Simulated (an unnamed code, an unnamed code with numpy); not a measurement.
# C (Diamond): band edges against volume, part 2 of 2

How do the gap and the masses of C (Diamond) follow its volume? The cell was relaxed beforehand at this level; its volume lies 0.5 % under that of the starting entry.

unnamed code; DFT r2SCAN, scalar-relativistic, plane waves, PAW; PAW set soft_1.

So far, gap (eV): step 4 (band edges, V/V0 = 1) 4.36; step 10 (cell volume -4.0 %) 4.46; step 12 (cell volume +4.0 %) 4.27; step 14 (cell volume -6.0 %) 4.51; step 16 (cell volume +6.0 %) 4.22.

### Step 18. Band edges, V/V0 = 0.91

File input.yaml:

```yaml
crystal:
  lattice:
    - [0.0, 1.7250527637, 1.7250527637]
    - [1.7250527637, 0.0, 1.7250527637]
    - [1.7250527637, 1.7250527637, 0.0]
  atoms:
    - { symbol: C, position: [0.5, 0.5, 0.5] }
    - { symbol: C, position: [0.75, 0.75, 0.75] }
kpoints:
  mp_grid: { grid: [8, 8, 8] }
hamiltonian:
  xc: r2scan
  pseudopotentials: { kind: paw, paw: { folder: soft_1 } }
scf:
  occupations: { method: gaussian, width: 0.01 }
  n_extra_bands: 8
output:
  eigenvalues: true
  eigenstates:
    kpoints:
      - [0.0, 0.365208008, 0.365208008]
      - [0.0, 0.367404414, 0.367404414]
      - [0.002196405, 0.365208008, 0.367404414]
      - [0.002196405, 0.367404414, 0.365208008]
      - [0.001553093, 0.366761101, 0.368314195]
      - [-0.001553093, 0.366761101, 0.365208008]
      - [0.001553093, 0.368314195, 0.366761101]
      - [-0.001553093, 0.365208008, 0.366761101]
      [... 98 more points cut here ...]
checkpoint:
  read: start.run
  write: ck
  compress: false
  write_wavefunctions: false
  write_every: 100000
```

The run is started by

```
> dft run input.yaml --threads 4 --pin off --max-ram 9216MiB --backend cpu --events-out ev --progress --plain --runs-dir out
```

Wall time 0.47 s (4 threads of Arm Neoverse V2, shared host); peak memory 0.24 GiB; 1.3 s of CPU time.

Principal masses from central differences at 0.008 and 0.03 1/Å; none where several bands meet, where no mass tensor could be fitted or where the gap at the point is too small for a parabola. Band extrema:

```tsv
band	point	k1	k2	k3	valleys in the zone	degeneracy	E - E_VBM (eV)	direct gap there (eV)	m1 (m_e)	m2 (m_e)	m3 (m_e)	DOS mass of one valley (m_e)	conductivity mass (m_e)	non-parabolicity (1/eV)
conduction	Γ-X 0.73	0	0.3652	0.3652	6	1	4.587	11.15	0.274	0.274	1.63	0.497	0.38	-
valence	Γ	0	0	0	1	3	0	6.162	-	-	-	-	-	-
```

The gap is 4.587 eV, +227 meV against the first member of the series.

### Step 19. Cell, V/V0 = 0.88

The cell differs from the one that the last finished run ended in (a 2.440 → 2.412 Å, b 2.440 → 2.412 Å, c 2.440 → 2.412 Å).

input.yaml, the sections that differ from step 18:

```yaml
crystal:
  lattice:
    - [0.0, 1.7058839242, 1.7058839242]
    - [1.7058839242, 0.0, 1.7058839242]
    - [1.7058839242, 1.7058839242, 0.0]
  atoms:
    - { symbol: C, position: [0.5, 0.5, 0.5] }
    - { symbol: C, position: [0.75, 0.75, 0.75] }
scf:
  occupations: { method: gaussian, width: 0.02 }
output:
  forces: true
  stress: true
  eigenvalues: true
# kpoints, hamiltonian: as in step 18
# checkpoint: removed
```

It took 0.32 s on 4 threads; peak memory 0.26 GiB.

The pressure is 72.51 GPa.

The run ends at a pressure of 72.51 GPa.

### Step 20. Band edges, V/V0 = 0.88

input.yaml, the sections that differ from step 19:

```yaml
scf:
  occupations: { method: gaussian, width: 0.01 }
  n_extra_bands: 8
output:
  eigenvalues: true
  eigenstates:
    kpoints:
      - [0.0, 0.366620242, 0.366620242]
      - [0.0, 0.36879224, 0.36879224]
      - [0.002171999, 0.366620242, 0.36879224]
      - [0.002171999, 0.36879224, 0.366620242]
      - [0.001535835, 0.368156077, 0.369691912]
      - [-0.001535835, 0.368156077, 0.366620242]
      - [0.001535835, 0.369691912, 0.368156077]
      - [-0.001535835, 0.366620242, 0.368156077]
      [... 98 more points cut here ...]
checkpoint:
  read: start.run
  write: ck
  compress: false
  write_wavefunctions: false
  write_every: 100000
# crystal, kpoints, hamiltonian: as in step 19
```

It took 0.46 s on 4 threads; peak memory 0.24 GiB; 1.3 s of CPU time.

Principal masses from central differences at 0.008 and 0.03 1/Å; none where several bands meet, where no mass tensor could be fitted or where the gap at the point is too small for a parabola. Band extrema:

```tsv
band	point	k1	k2	k3	valleys in the zone	degeneracy	E - E_VBM (eV)	direct gap there (eV)	m1 (m_e)	m2 (m_e)	m3 (m_e)	DOS mass of one valley (m_e)	conductivity mass (m_e)	non-parabolicity (1/eV)
conduction	Γ-X 0.73	0	0.3666	0.3666	6	1	4.67	11.46	0.274	0.274	1.66	0.5	0.38	-
valence	Γ	0	0	0	1	3	0	6.258	-	-	-	-	-	-
```

The gap is 4.670 eV, +310 meV against the first member of the series.

### Step 21. The series

This step: DFT r2SCAN, scalar-relativistic, plane waves, PAW; PAW set soft_1 (unnamed code with numpy post-processing).

Volume imposed; symmetry fixes shape and sites; hole masses are thermal values and scatter by a few per cent. Series, by row:

```tsv
V/V0	strain of the first free axis	strain of the second free axis	pressure (GPa)	volume (Å³/atom)	gap (eV)	VBM	CBM	electron conductivity mass (m_e)	hole conductivity mass (m_e)
0.88	-	-	72.51	4.964	4.67	Γ	Γ-X 0.73	0.38	0.422
0.91	-	-	50.37	5.133	4.587	Γ	Γ-X 0.73	0.38	0.421
0.94	-	-	31.16	5.303	4.508	Γ	Γ-X 0.73	0.379	0.426
0.96	-	-	19.79	5.415	4.457	Γ	Γ-X 0.73	0.379	0.426
0.98	-	-	9.43	5.528	4.408	Γ	Γ-X 0.72	0.379	0.431
1	-	-	0	5.641	4.36	Γ	Γ-X 0.72	0.379	0.433
1.02	-	-	-8.59	5.754	4.314	Γ	Γ-X 0.72	0.38	0.434
1.04	-	-	-16.41	5.867	4.268	Γ	Γ-X 0.72	0.38	0.434
1.06	-	-	-23.54	5.98	4.224	Γ	Γ-X 0.72	0.38	0.434
```

### Step 22. Summary of results

```yaml
v_v0_0p88: gap 4.670 eV, electron conductivity mass 0.38 mₑ, pressure 72.5 GPa
v_v0_0p91: gap 4.587 eV, electron conductivity mass 0.38 mₑ, pressure 50.4 GPa
v_v0_0p94: gap 4.508 eV, electron conductivity mass 0.379 mₑ, pressure 31.2 GPa
v_v0_0p96: gap 4.457 eV, electron conductivity mass 0.379 mₑ, pressure 19.8 GPa
v_v0_0p98: gap 4.408 eV, electron conductivity mass 0.379 mₑ, pressure 9.4 GPa
v_v0_1: gap 4.360 eV, electron conductivity mass 0.379 mₑ, pressure 0.0 GPa
v_v0_1p02: gap 4.314 eV, electron conductivity mass 0.38 mₑ, pressure -8.6 GPa
v_v0_1p04: gap 4.268 eV, electron conductivity mass 0.38 mₑ, pressure -16.4 GPa
v_v0_1p06: gap 4.224 eV, electron conductivity mass 0.38 mₑ, pressure -23.5 GPa
```

**Reading.** A parabola through the 5 volumes nearest rest with the conduction minimum at Γ–X gives dE_g/dlnV = -2.36 eV at V/V0 = 1, and the pressures give a bulk modulus of 451 GPa there, so the gap moves by 5 meV/GPa. The structure type is kept, and no dislocations or phase changes relieve the strain. Masses in the series are curvatures where the edge is a single band and thermal averages where it is degenerate or crowded, so they are not all alike in kind. Semilocal functionals usually give gaps that are too small, and light masses that are too light along with them. Without spin–orbit coupling the valence top is threefold; the coupling would split off one band and change the heavy-hole masses. The PAW files were made for PBE, whichever functional acts on the valence electrons.

[Launcher and loader lines and one remark on files are left out of these logs.]

[Logs are printed without paths, hosts, clocks, repeated set-up lines and the standing remarks that a program may print on its own settings, such as how far it seeks lower states.]

[Hosts, paths, dates, database ids (printed as entryN), source tags and the programs' standing remarks are cut or masked in the printed files.]
